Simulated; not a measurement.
# Charge state −1 of Sn_In in InP (F-43m)

Aim: the structure, spin and electronic states of Sn_In in InP (F-43m) with charge −1. The model is a cell of 54 host atoms with 1 In taken out and 1 Sn put in.

Method: plane-wave PAW DFT, r2SCAN and HSE06; relaxation and single points of a defect supercell at fixed charge in a uniform background.

Most raw output is cut from this account.

In doubt: the hybrid run may have settled on a false gap or state (step 4), so the values of those runs are not to be relied on.

### Step 1. The structure

The cell holds 54 atoms: 26 In, 27 P and 1 Sn. Its edges and angles: a = 12.532 Å, b = 12.532 Å, c = 12.532 Å, α = 60.0°, β = 60.0°, γ = 60.0°. It derives from InP (space group F-43m). Nearest the centre at fractional (0.333, 0.667, 0.667): Sn35 at 0.00 Å, P30 at 2.56 Å, P34 at 2.56 Å, P18 at 2.56 Å, P36 at 2.56 Å, In17 at 4.18 Å, In5 at 4.18 Å, In23 at 4.18 Å. The cell carries charge −1.

As a file:

```xyz
54
Lattice="0.0000 8.8613 8.8613 8.8613 0.0000 8.8613 8.8613 8.8613 0.0000" Properties=species:S:1:pos:R:3 pbc="T T T"
In    0.0000    0.0000    0.0000
P     1.4768    1.4768    1.4768
In    2.9537    2.9537    0.0000
P     4.4307    4.4307    1.4768
In    5.9076    5.9076    0.0000
P     7.3844    7.3844    1.4768
In    2.9537    0.0000    2.9537
P     4.4307    1.4768    4.4307
In    5.9075    2.9537    2.9537
P     7.3845    4.4307    4.4307
In    8.8613    5.9076    2.9537
P    10.3383    7.3844    4.4307
In    5.9076    0.0000    5.9076
P     7.3844    1.4768    7.3844
In    8.8613    2.9537    5.9076
P    10.3383    4.4307    7.3844
In   11.8152    5.9076    5.9076
P    13.2920    7.3844    7.3844
In    0.0000    2.9537    2.9537
P     1.4768    4.4307    4.4307
In    2.9537    5.9075    2.9537
P     4.4307    7.3845    4.4307
In    5.9076    8.8613    2.9537
P     7.3844   10.3383    4.4307
In    2.9537    2.9537    5.9075
P     4.4307    4.4307    7.3845
In    5.9075    5.9075    5.9075
P     7.3845    7.3845    7.3845
In    8.8613    8.8613    5.9075
P    10.3383   10.3383    7.3845
In    5.9076    2.9537    8.8613
P     7.3844    4.4307   10.3383
In    8.8613    5.9075    8.8613
P    10.3383    7.3845   10.3383
Sn   11.8152    8.8613    8.8613
P    13.2920   10.3383   10.3383
In    0.0000    5.9076    5.9076
P     1.4768    7.3844    7.3844
In    2.9537    8.8613    5.9076
P     4.4307   10.3383    7.3844
In    5.9076   11.8152    5.9076
P     7.3844   13.2920    7.3844
In    2.9537    5.9076    8.8613
P     4.4307    7.3844   10.3383
In    5.9075    8.8613    8.8613
P     7.3845   10.3383   10.3383
In    8.8613   11.8152    8.8613
P    10.3383   13.2920   10.3383
In    5.9076    5.9076   11.8152
P     7.3844    7.3844   13.2920
In    8.8613    8.8613   11.8152
P    10.3383   10.3383   13.2920
In   11.8152   11.8152   11.8152
P    13.2920   13.2920   13.2920
```

Known beforehand: the electronic dielectric constant, 11.88, and the static one, 14.87, computed on the host (DFPT, PBEsol).

The cell's shortest repeat is 12.5 Å.

### Step 2. Geometry, r2SCAN

Random displacements of about 0.05 Å break the site symmetry at the start, so that the relaxation can reach a distorted minimum if there is one. Forces are taken on a 2×2×2 shifted mesh. The cell holds 1 electron more than the neutral one, with a uniform background that keeps it neutral on the whole.

qm1.relax/input.yaml

```yaml
crystal:
  lattice:
    - [0.0, 2.95377733, 2.95377733]
    - [2.95377733, 0.0, 2.95377733]
    - [2.95377733, 2.95377733, 0.0]
  atoms:
    - { symbol: In, position: [0.0, 0.0, 0.0] }
    - { symbol: P, position: [0.25, 0.25, 0.25] }
  supercell: [3, 3, 3]
  defects: [{ substitution: { at: 34, symbol: Sn } }]
total_charge: -1
basis:
  ecutwfc: 500
  xc_grid: 2
hamiltonian:
  xc: r2scan
  pseudopotentials: { kind: paw, paw: { folder: soft_1 } }
kpoints:
  mp_grid: { grid: [2, 2, 2], shift: [0.5, 0.5, 0.5] }
scf:
  occupations: { method: fixed }
  max_iter: 80
output:
  forces: true
  charged_corrections:
    epsilon: 11.88
    static_epsilon: 14.87
    defect_position: [0.333333, 0.666667, 0.666667]
relax:
  f_tol: 0.02
  max_steps: 60
  random_displacement: { amplitude: 0.05, seed: 8246 }
checkpoint:
  write: "../qm1.relax.run"
  compress: false
  write_wavefunctions: true
  write_every: 100000
```

The run is started by

```sh
$ dft run input.yaml --threads 32 --pin off --max-ram 84787MiB --backend cuda --events-out ev --progress --plain --runs-dir out --max-vram 78GiB
```

Run time: 13 s. Hardware: 1 × NVIDIA GB200 with 32 threads of Arm Neoverse V2, shared host; peak memory 3.5 GiB.

The steps of the relaxation:

| step | energy less that of the first step (eV) | largest force component (eV/Å) |
| --- | --- | --- |
| 1 | 0.0000 | 0.7535 |
| 2 | -0.4824 | 0.4942 |
| 3 | -0.6069 | 0.2560 |
| 4 | -0.6408 | 0.1025 |
| 5 | -0.6559 | 0.0510 |
| 6 | -0.6592 | 0.0062 |
| 7 | -0.6592 | 0.0062 |

The atoms that moved most (Å, from the sites as typed, ahead of the random displacement, the mean shift of all atoms taken out):

| atom | dx | dy | dz | length |
| --- | --- | --- | --- | --- |
| P18 | 0.083 | -0.069 | -0.071 | 0.130 |
| P34 | -0.067 | -0.066 | 0.080 | 0.124 |
| P30 | -0.065 | 0.079 | -0.064 | 0.120 |
| P36 | 0.039 | 0.039 | 0.039 | 0.068 |
| Sn35 | -0.019 | -0.026 | -0.024 | 0.040 |
| In17 | 0.022 | -0.009 | -0.010 | 0.026 |
| In33 | -0.008 | -0.008 | 0.023 | 0.026 |
| In29 | -0.007 | 0.024 | -0.007 | 0.026 |

The largest force component ends at 0.0062 eV/Å, within the tolerance of 0.02 eV/Å. The energy fell by 0.66 eV, counted from the randomly displaced start.

Neighbours of Sn35 at the end:

| atom | distance (Å) |
| --- | --- |
| P36 | 2.665 |
| P30 | 2.669 |
| P34 | 2.669 |
| P18 | 2.670 |
| In17 | 4.156 |
| In33 | 4.157 |
| In29 | 4.158 |
| In5 | 4.190 |
| In13 | 4.193 |
| In21 | 4.193 |
| In25 | 4.197 |
| In51 | 4.198 |
| In47 | 4.199 |
| In23 | 4.208 |
| In31 | 4.210 |
| In53 | 4.212 |

### Step 3. Single point

This run also reports how far each state near the gap is spread.

qm1.semi/input.yaml

```yaml
crystal:
  checkpoint: "../qm1.relax.run"
  host: checkpoint
total_charge: -1
basis:
  ecutwfc: 500
  xc_grid: 2
hamiltonian:
  xc: r2scan
  pseudopotentials: { kind: paw, paw: { folder: soft_1 } }
kpoints:
  mp_grid: { grid: [2, 2, 2], shift: [0.5, 0.5, 0.5] }
scf:
  occupations: { method: fixed }
  max_iter: 80
output:
  forces: true
  charged_corrections:
    epsilon: 11.88
    static_epsilon: 14.87
    defect_position: [0.333333, 0.666667, 0.666667]
  eigenvalues: true
  eigenstates: { localisation: true }
checkpoint:
  read: "../qm1.relax.run"
  write: "../qm1.semi.run"
  compress: false
  write_wavefunctions: false
  write_every: 100000
```

It took 3.3 s on 1 × NVIDIA GB200 with 32 threads; peak memory 2.2 GiB.

States next to the filling edge at the first k-point, on the run's own zero (eigenstates.tsv). The participation number counts the atoms that a state is spread over, of 54; bands count from 0.

| spin | band | energy (eV) | occupation | participation | largest share on | share |
| --- | --- | --- | --- | --- | --- | --- |
| both | 238 | 5.782 | 2.00 | 36.1 | P6 | 0.04 |
| both | 239 | 5.997 | 2.00 | 42.0 | P46 | 0.03 |
| both | 240 | 5.998 | 2.00 | 42.0 | P4 | 0.03 |
| both | 241 | 6.469 | 2.00 | 39.4 | P20 | 0.03 |
| both | 242 | 6.469 | 2.00 | 39.4 | P50 | 0.03 |
| both | 243 | 7.999 | 2.00 | 17.4 | Sn35 | 0.14 |
| both | 244 | 8.257 | 0.00 | 46.5 | In39 | 0.03 |
| both | 245 | 8.497 | 0.00 | 48.3 | In3 | 0.03 |
| both | 246 | 8.711 | 0.00 | 40.0 | In37 | 0.05 |
| both | 247 | 8.890 | 0.00 | 49.2 | Sn35 | 0.04 |
| both | 248 | 8.892 | 0.00 | 48.8 | In39 | 0.03 |

### Step 4. Single point, HSE06

Exact exchange opens the gap and lessens the self-interaction that spreads bound carriers; this run is a single point, since a relaxation would cost many times more. This run also reports how far each state near the gap is spread.

qm1.hybm/input.yaml, as its differences from qm1.semi/input.yaml of step 3:

```diff
@@ -5,6 +5,6 @@
 basis:
-  ecutwfc: 500
+  ecutwfc: 420
   xc_grid: 2
 hamiltonian:
-  xc: r2scan
+  xc: hse06
   pseudopotentials: { kind: paw, paw: { folder: soft_1 } }
@@ -24,4 +24,3 @@
 checkpoint:
-  read: "../qm1.relax.run"
-  write: "../qm1.semi.run"
+  write: "../qm1.hybm.run"
   compress: false
```

Elapsed: 29 s, on 1 × NVIDIA GB200 with 32 threads; peak memory 4.7 GiB.

Under HSE06 at a 2×2×2 shifted mesh the largest force component on this structure is 0.08 eV/Å.

From the caveats of place-levels on the HSE06 run of this state at a 2×2×2 shifted mesh, each cut to its opening words:

- charge −1: how wide its charge is, is not read beside other atoms or cores, and a band state would take no correction
- charge −1: a band-filling correction moves a carrier to the host's band edge, which changes its energy by -1.248 eV
- charge −1: its alignment with the host at atomic sites is doubtful: the mean over the far sites moves by +0.1229 eV from their farther parts to their nearer, more than [...]
- charge −1: filled levels lie above empty ones at the fixed electron count
- charge −1: flagged: frontier gap under zero transfer term shift

### Step 5. Outcome

- charge: −1
- total moment: none, the run has no spin polarisation
- energy gained in the first finished relaxation of this state as set up: 0.66 eV, from the randomly displaced start
- largest displacement from the ideal sites (r2SCAN): 0.13 Å
- neighbours of Sn35 (r2SCAN): P 2.67, P 2.67, P 2.67, P 2.67, In 4.16, In 4.16, In 4.16, In 4.19, In 4.19, In 4.19, In 4.20, In 4.20, In 4.20, In 4.21 Å
- move of Sn35 off its site: 0.04 Å
- states at the filling edge (r2SCAN, 2×2×2 shifted mesh): highest filled above lowest empty
- states at the filling edge (HSE06, 2×2×2 shifted mesh): highest filled above lowest empty

At charge −1 the cell relaxes by 0.66 eV from its start (a figure that depends in part on that start) in its first finished relaxation; after the last one (r2SCAN) atoms stand up to 0.13 Å from the ideal sites. place-levels (HSE06) holds charge −1 at 0 μB, and puts (0/−1) at 1.34 eV (with band filling) (no change of the lowest state) above the valence top, with a gap of 1.34 eV. The energy fell by 0.659 eV from the randomly displaced start; against the sites as typed, P18 ends farthest off, by 0.13 Å, once the mean shift is taken out. Under r2SCAN at a 2×2×2 shifted mesh, the highest filled level lies above the lowest empty one, over k-points or spin channels, which fixed occupations don't describe. Under r2SCAN at a 2×2×2 shifted mesh, the place-levels run that reads this state adds a band-filling term of -1.40 eV, which it does where it finds carriers beyond a band edge of the host. Under HSE06 at a 2×2×2 shifted mesh, the highest filled level lies above the lowest empty one, over k-points or spin channels, which fixed occupations don't describe. Under HSE06 at a 2×2×2 shifted mesh, the place-levels run that reads this state adds a band-filling term of -1.25 eV, which it does where it finds carriers beyond a band edge of the host. Filled and empty levels lie under 1 eV apart, and no spin-polarised run was made, so a triplet could lie lower. Keep in mind (r2SCAN results): r2SCAN makes the gap too small and tends to spread out bound carriers; spin–orbit coupling, which can matter with heavy atoms, is left out.

[Logs are printed without paths, hosts, clocks, repeated set-up lines and the standing remarks that a program may print on its own settings, such as how far it seeks lower states.]

[Hosts, paths, dates, database ids (printed as entryN), source tags and the programs' standing remarks are cut or masked in the printed files.]

[A defect's name tells the site on which it was built; relaxed atoms can leave that site.]

[For some hosts the program warned that the k-mesh of the response run may be too coarse for force constants and the static dielectric constant; such warnings are not shown here.]
